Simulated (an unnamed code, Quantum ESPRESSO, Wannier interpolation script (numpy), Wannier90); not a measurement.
# Do two codes agree on the Hall response of Ru?, part 2 of 2

Aim: run one cell of Ru through two programs and see how far the Hall conductivities agree.

unnamed code, and Quantum ESPRESSO with Wannier90; PBE, plane waves, spinors with spin–orbit coupling; Wannier interpolation.

So far. Step 4 (Interpolation on dense meshes): On the meshes from coarse to fine the spin Hall component z:xy at 300 K reads 0, 51 and 51 (hbar/e) S/cm. The last step changes it by about 2 %. Step 5 (Self-consistent run, Quantum ESPRESSO): The run, held to time reversal, converged; its Fermi energy lies at 23.82 eV on this program's zero.

## 9. Interpolation on dense meshes

Level of this step: Wannier interpolation of PBE plane-wave DFT on spinors with spin-orbit coupling, PseudoDojo norm-conserving fully relativistic potentials; rigid bands, intrinsic parts (Wannier interpolation script (numpy)).

The same sums are made on Wannier90's model.

A script takes Wannier90's subspace and gauge as they are, with no iterations of its own, and reads the exact spin matrices. Pairs of states closer than 0.02 eV are damped in the spin and orbital sums (the key broadening serves the optics alone). Meshes are rounded to multiples of the Wannier mesh, and the results are averaged over the point group, which imposes its zeros and equalities. 

berry.in

```
seed = w
model = wannier90
reduce_mesh = true
fermi_energy = 23.82120
temperature = 300
threads = 2
electrons = 16
meshes = 24 24 12  54 54 27  78 78 39
outer_window = 15.53 68.82
frozen_window = 15.53 26.82
broadening = 0.05
```

Launch:

```bash
$ python berry.py berry.in
```

Log:

```text
Wannier interpolation of Berry-phase quantities

 bands 74, functions 36, k-points 108 (6 6 3), neighbours 8
 states in the outer window: 66 to 72; frozen: 20 to 24
 subspace: Omega_I = 28.6329 A^2 [...]; least singular value of the projections 8.69e-02; [...]; share on the trial orbitals 0.9912
 total spread 36.6618 A^2
   n      centre (A)                     spread (A^2)
   1    0.2925    1.9834    0.6661     1.1282
   2    0.2930    1.9831    0.6660     1.1282
   3    0.1093    2.0026    1.5321     1.1592
   4    0.1093    2.0028    1.5320     1.1591
   5   -0.6684    1.8178    0.8855     1.1637
   6   -0.6683    1.8180    0.8851     1.1637
[...]
sums are averaged over 48 operations of the point group (24 with time reversal)
 Fermi level of the model for 16 electrons at 300 K: 23.7300 eV (-91 meV from the typed one)
 model ready after 18 s

 anomalous Hall conductivity at the Fermi level (S/cm)
   mesh            T = 0: yz          zx          xy    |  T: yz          zx          xy       seconds   points summed
   24   24   12          0.0         0.0         0.0  |         0.0         0.0         0.0      18.8      6912
   54   54   27          0.0         0.0         0.0  |         0.0         0.0         0.0      18.0      6480
   78   78   39          0.0         0.0         0.0  |         0.0         0.0         0.0      42.0     15876
 mesh 24 24 12: spin Hall z:xy x:yz y:zx       5.5      84.0      63.4; orbital    6502.3    7696.0    5501.3; Nernst   0.000   0.000   0.000
 mesh 54 54 27: spin Hall z:xy x:yz y:zx      63.2      90.3     140.4; orbital    6358.2    7693.2    5542.0; Nernst   0.000   0.000   0.000
 mesh 78 78 39: spin Hall z:xy x:yz y:zx      59.2      93.7     132.8; orbital    6396.7    7709.4    5522.8; Nernst   0.000   0.000   0.000
 largest part removed by the averaging on the shifted mesh 24 24 12 (noise of model and mesh): ahc 1, shc 44, ohc 123

 at the Fermi level, T = 300 K: states below 16.005, density of states 1.599 /eV a cell
[...]
plasma energies xx yy zz (eV):    8.178    8.178    9.285
[...]
spin Hall conductivity ((hbar/e) S/cm); rows current, columns field
   x         0.0        0.0        0.0
             0.0        0.0       93.7
             0.0     -132.8        0.0
   y         0.0        0.0      -93.7
             0.0        0.0        0.0
           132.8        0.0        0.0
   z         0.0       59.2        0.0
           -59.2        0.0        0.0
             0.0        0.0        0.0
 orbital (atom-centred) Hall conductivity ((hbar/e) S/cm); rows current, columns field
   x         0.0        0.0        0.0
             0.0        0.0     7709.4
             0.0    -5522.8        0.0
   y         0.0        0.0    -7709.4
             0.0        0.0        0.0
          5522.8        0.0        0.0
   z         0.0     6396.7        0.0
         -6396.7        0.0        0.0
             0.0        0.0        0.0
[...]
done after 97 s
```

Elapsed: 97 s, on 2 threads of Arm Neoverse N1, shared host; peak memory 0.49 GiB.

Counting electrons on the dense mesh moves the Fermi energy by -91 meV from the typed one; the mesh and smearing of the self-consistent run and the miss of the model all enter. All sums of the script use the moved value.

The model follows the run's bands within 1.5 eV of the Fermi energy to 14 meV r.m.s. and 77 meV at worst, inside the 50 and 400 meV that were set as limits.

On the meshes from coarse to fine the spin Hall component z:xy at 300 K reads 6, 63 and 59 (hbar/e) S/cm. The last step changes it by about 7 %.

## 10. Side by side

Potentials: norm-conserving in the unnamed code, norm-conserving in Quantum ESPRESSO (the same PseudoDojo files). Cutoffs 910 and 966 eV, self-consistent meshes 9×9×5 and 9×9×5, smearing 0.05 and 0.136 eV.

| quantity | unnamed code | Quantum ESPRESSO |
| --- | --- | --- |
| spin Hall conductivity ((hbar/e) S/cm) | 51 | 59 |
| miss along the path near the Fermi energy, r.m.s. (eV) | 0.02126 | 0.0136 |

The runs together, line y:zx. The spin Hall conductivity, y:zx by shift of the Fermi energy, zero at the neutral filling; values in (hbar/e) S/cm:

| shift of the Fermi energy (eV) | unnamed code | Quantum ESPRESSO |
| --- | --- | --- |
| -1.50 | -240 | -234 |
| -1.40 | -296 | -291 |
| -1.30 | -261 | -242 |
| -1.20 | -106 | -63.7 |
| -1.10 | -26.6 | -35 |
| -1.00 | -30 | -23.1 |
| -0.90 | 81.1 | 95 |
| -0.80 | 97.1 | 208 |
| -0.65 | 224 | 420 |
| -0.55 | 279 | 328 |
| -0.45 | 270 | 277 |
| -0.35 | 154 | 125 |
| -0.25 | 131 | 108 |
| -0.15 | 114 | 106 |
| -0.05 | 111 | 120 |
| 0.00 | 124 | 133 |
| 0.05 | 128 | 143 |
| 0.15 | 127 | 158 |
| 0.25 | 144 | 175 |
| 0.35 | 151 | 175 |
| 0.45 | 180 | 218 |
| 0.55 | 217 | 307 |
| 0.65 | 453 | 510 |
| 0.80 | 577 | 567 |
| 0.90 | 544 | 504 |
| 1.00 | 612 | 626 |
| 1.10 | 638 | 665 |
| 1.20 | 660 | 697 |
| 1.30 | 801 | 825 |
| 1.40 | 1023 | 1025 |
| 1.50 | 1299 | 1287 |

## 11. Summary of results

| Property | Result |
| --- | --- |
| spin Hall conductivity, the unnamed code | 51 (hbar/e) S/cm |
| spin Hall conductivity, Quantum ESPRESSO | 59 (hbar/e) S/cm |

The spin Hall conductivities, 51 and 59, differ by 14 % of the larger. In doubt for the unnamed code: the spin Hall value (on the coarsest mesh the averaging over the point group removed a part that isn't small against it). In doubt for Quantum ESPRESSO: the spin Hall value (on the coarsest mesh the averaging over the point group removed a part that isn't small against it). Over the scan the two curves (y:zx) lie furthest apart at a shift of -0.70 eV (199 against 426), which is 17 % of the larger curve's peak. Both models are summed by one script on like meshes, so this tests the states and the Wannier functions, not the sum. The spin operators differ too: projected for the unnamed code, exact for Quantum ESPRESSO. The orbital Hall values in the logs, 6866 and 6397, use the same shells but different trial orbitals. Only the intrinsic part is computed; wherever there are carriers, scattering adds side-jump and skew parts of either sign.

[Logs and program files are shortened in this print: banners, set-up blocks, solver, clock and traceback lines can be left out without a mark of their own.]

[Logs are printed without paths, hosts, clocks, repeated set-up lines and the standing remarks that a program may print on its own settings, such as how far it seeks lower states.]

[Hosts, paths, dates, database ids (printed as entryN), source tags and the programs' standing remarks are cut or masked in the printed files.]

[Where a cell is said to come from a database of computed structures, the database is the Materials Project.]

[Lattice constants of own cells that a recipe calls measured were typed without a cited source.]

[This study's Quantum ESPRESSO runs used version 7.5.]
